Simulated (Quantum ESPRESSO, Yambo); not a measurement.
# Quasiparticle renormalisation factor of KI at the band edges from a single-pole screening model

In a one-shot GW calculation the correction to a Kohn-Sham level is the difference between self-energy and exchange-correlation potential, multiplied by Z = 1/(1 − Σ′), where Σ′ is the slope of the self-energy with energy. Z is also the share of a photoemission line that stays in the main peak. For rock-salt KI we ask how much of Z follows from the valence density and the dielectric constant ε∞ alone.

## From the screened interaction to the slope

The starting point is the GW self-energy,

Σ(ω) = (i/2π) ∫dω′ G(ω + ω′) W(ω′) exp(iω′0⁺).

The bare part of W gives static exchange, which has no slope. For the rest, the first approximation treats the crystal as homogeneous and gives the inverse dielectric function one pole at each wavenumber:

ε⁻¹(q,ω) − 1 = ω_p²/(ω² − ω̃_q²)

The numerator satisfies the f-sum rule. The static limit fixes the pole:

ω̃_q = ω_p/√(1 − 1/ε(q))

The frequency integral then gives Σ^c poles at ε′ − ħω̃_q for filled states ε′ and at ε′ + ħω̃_q for empty ones, each with weight v(q)(1 − 1/ε)ħω̃_q/2 times a squared matrix element. For a state of energy ε at a band edge, both kinds contribute a negative slope with the denominator (ħω̃_q + |ε′ − ε|)².

The second approximation replaces |ε′ − ε| by the free recoil energy R_q = ħ²q²/2m₀. Closure then sums the squared matrix elements to one. With v(q) = 4πe²/q², and e² standing for e²/4πε₀, the angular integration leaves

−Σ′ = (2e²/π) ∫dq f(q), f(q) = (1 − 1/ε) ħω̃_q / [2(ħω̃_q + R_q)²].

The third approximation is an interpolation for the static screening:

ε(q) = 1 + [1/(ε∞ − 1) + q²/q_TF² + (R_q/ħω_p)²]⁻¹

It gives ε∞ at q = 0 and Thomas-Fermi screening if ε∞ diverges. At large q the last term dominates and ħω̃_q tends to R_q, as it should for a nearly free electron struck hard.

## Numbers for KI

| quantity | symbol | value | unit | origin |
| --- | --- | --- | --- | --- |
| volume of the cell | V | 88.18 | Å³ | from the cell |
| valence electrons in the cell: 1 K × 1 + 1 I × 7 | N | 8 | – | counted from the periodic table |
| origin of the cell | cell | measured (diffraction) | – | structure |
| k-point mesh of the calculation | k | 4×4×4 | – | setting of the run |
| RPA dielectric constant with local fields on the mesh of the run | ε_∞ | 2.641 | – | computed [1] |
| Kohn-Sham gap on the mesh | E_g | 3.968 | eV | computed [2] |
| frequency treatment of the reference | ω | Godby-Needs plasmon pole | – | setting of the run |

[1] Computed: Yambo 5.3.0, RPA response with local fields on PBE, plane waves, norm-conserving pseudopotentials.

[2] Computed: Yambo 5.3.0, G0W0 on PBE, plane waves, norm-conserving pseudopotentials.

Constants: ħ^2/2m_0 = 3.81 eV Å²; e^2/4πε_0 = 14.4 eV Å; a_B = 0.52918 Å.

The starting structure of one or more of the runs came from the Crystallography Open Database. The density counts one electron from K and seven from I:

n = N/V = 8/88.18 Å³ = 0.09072 Å⁻³

The plasma energy follows from (ħω_p)² = 8πn e² (ħ²/2m₀):

ħω_p = √(8π × 0.09072 Å⁻³ × 14.4 eV Å × 3.81 eV Å²) = 11.18 eV

The Thomas-Fermi wavenumber is

q_TF = √[4(3π²n)^(1/3)/(πa_B)] = √[4 × (3π² × 0.09072)^(1/3)/(π × 0.52918)] Å⁻¹ = 1.829 Å⁻¹.

For the integral, the range from 0 to 4.5 Å⁻¹ is cut into intervals of 0.5 Å⁻¹, and f is evaluated at their centres. At the first centre, q = 0.25 Å⁻¹, the steps are

R_q = 3.81 × 0.25² = 0.238 eV

1/ε = 1/{1 + [1/(2.641 − 1) + 0.25²/1.829² + (0.238/11.18)²]⁻¹} = 0.386

ħω̃_q = 11.18/√(1 − 0.386) = 14.3 eV

f = (1 − 0.386) × 14.3/[2 × (14.3 + 0.238)²] = 0.0208 eV⁻¹.

The other rows are found in the same way.

model screening and integrand at the centres of intervals of 0.5 1/Å (from the model's formulas):

| q (1/Å) | 1/ε | ħω̃ (eV) | recoil (eV) | integrand (1/eV) |
| --- | --- | --- | --- | --- |
| 0.25 | 0.386 | 14.3 | 0.238 | 0.0208 |
| 0.75 | 0.449 | 15.1 | 2.14 | 0.0140 |
| 1.25 | 0.576 | 17.2 | 5.95 | 0.00681 |
| 1.75 | 0.723 | 21.2 | 11.7 | 0.00272 |
| 2.25 | 0.836 | 27.6 | 19.3 | 0.00103 |
| 2.75 | 0.905 | 36.3 | 28.8 | 4.07×10⁻⁴ |
| 3.25 | 0.944 | 47.2 | 40.2 | 1.73×10⁻⁴ |
| 3.75 | 0.965 | 59.8 | 53.6 | 8.14×10⁻⁵ |
| 4.25 | 0.978 | 75.4 | 68.8 | 3.99×10⁻⁵ |

The last column adds up to 0.0461 eV⁻¹. At large q, f tends to (ħω_p)²/(8R_q³) and so falls as q⁻⁶; the part beyond the table is negligible. Multiplying the sum by the interval width and the prefactor gives

−Σ′ = (2 × 14.4 eV Å/π) × 0.0461 eV⁻¹ × 0.5 Å⁻¹ = 0.211

Z = 1/(1 + 0.211) = 0.826.

About a sixth of the spectral weight therefore leaves the main line. In the long-wave limit the model places the plasmon satellite below a valence peak by

ħω̃₀ = 11.18 eV/√(1 − 1/2.641) = 14.2 eV.

## What the agreement is worth

The reference is a G₀W₀ calculation on PBE, not a measurement. It uses a Godby-Needs plasmon pole, but with local fields and true matrix elements.

| quantity | this estimate | held against | unit | estimate less reference |
| --- | --- | --- | --- | --- |
| Z, against G₀W₀ at the valence-band top | 0.826 | 0.826 (a) | – | 0 (+0.0 %) |
| Z, against the conduction-band bottom | 0.826 | 0.863 (a) | – | −0.037 (−4.3 %) |
| slope, against the mean of the two edges | 0.211 | 0.185 (a) | – | +0.0260 (+14.1 %) |

(a) Full calculation, as in [2].

The match at the valence-band top is fortuitous in its closeness: nothing in the homogeneous model singles out that edge, and the same number is 0.037 too low at the conduction-band bottom. The slope is the sharper test, because only about a sixth of its relative error reaches Z. Against the mean of the two edges it is 14 % too large.

The difference between the edges can be argued from the recoil term. A hole at the valence top scatters largely within the narrow I 5p bands, where the energy cost can stay below the free recoil; this raises the slope. An electron at the conduction bottom moves in a light, dispersive band, and scattering into filled states costs it at least the gap of 3.968 eV, against a recoil of 2.14 eV at q = 0.75 Å⁻¹. This lowers the slope. The slope is sensitive enough to such costs for this to matter: removing the recoil altogether at that wavenumber would raise f by about 30 %. This is an argument about order of size, not a calculation of the difference.

The use of a single pole does not explain the excess in the mean slope. Real spectra also contain interband excitations at lower energy, which count as the inverse square of their energy, so the model's slope should be too small on this account. The reference shares much of this defect.

A likely cause, with the right sign, is the electron count. At small q, f varies as 1/ω_p for fixed ε∞, and the first two rows supply three quarters of the sum. Counting the six shallow K 3p electrons would raise ω_p by about a third and lower f there by up to about a quarter, offset in some measure by added screening at large q. The full calculation does treat this shell as valence, so its fitted poles can contain such a shift.

For KI, then, density and ε∞ are enough to place Z near 0.8 and to scale a GW correction to within several per cent. They cannot tell the two band edges apart.

Wall times in the study that this comes from, which may hold more runs than are used here (KI, 2 atoms, cutoff 76 Ry), all on 4 MPI ranks of Intel Xeon 6975P-C (Granite Rapids), shared host:

| program | run | level | k-mesh | bands | wall time |
| --- | --- | --- | --- | --- | --- |
| Quantum ESPRESSO's pw.x | SCF | PBE | 6×6×6 | – | 6.8 s |
| Quantum ESPRESSO's pw.x | states at fixed density | PBE | 4×4×4 | 167 | 14 s |
| Quantum ESPRESSO's pw.x | SCF | PBE, spin-orbit | 6×6×6 | – | 23 s |

Each time is that of one step. Some steps read the files of earlier runs, which need not all be listed here.

[This study's Quantum ESPRESSO runs used version 7.5.]
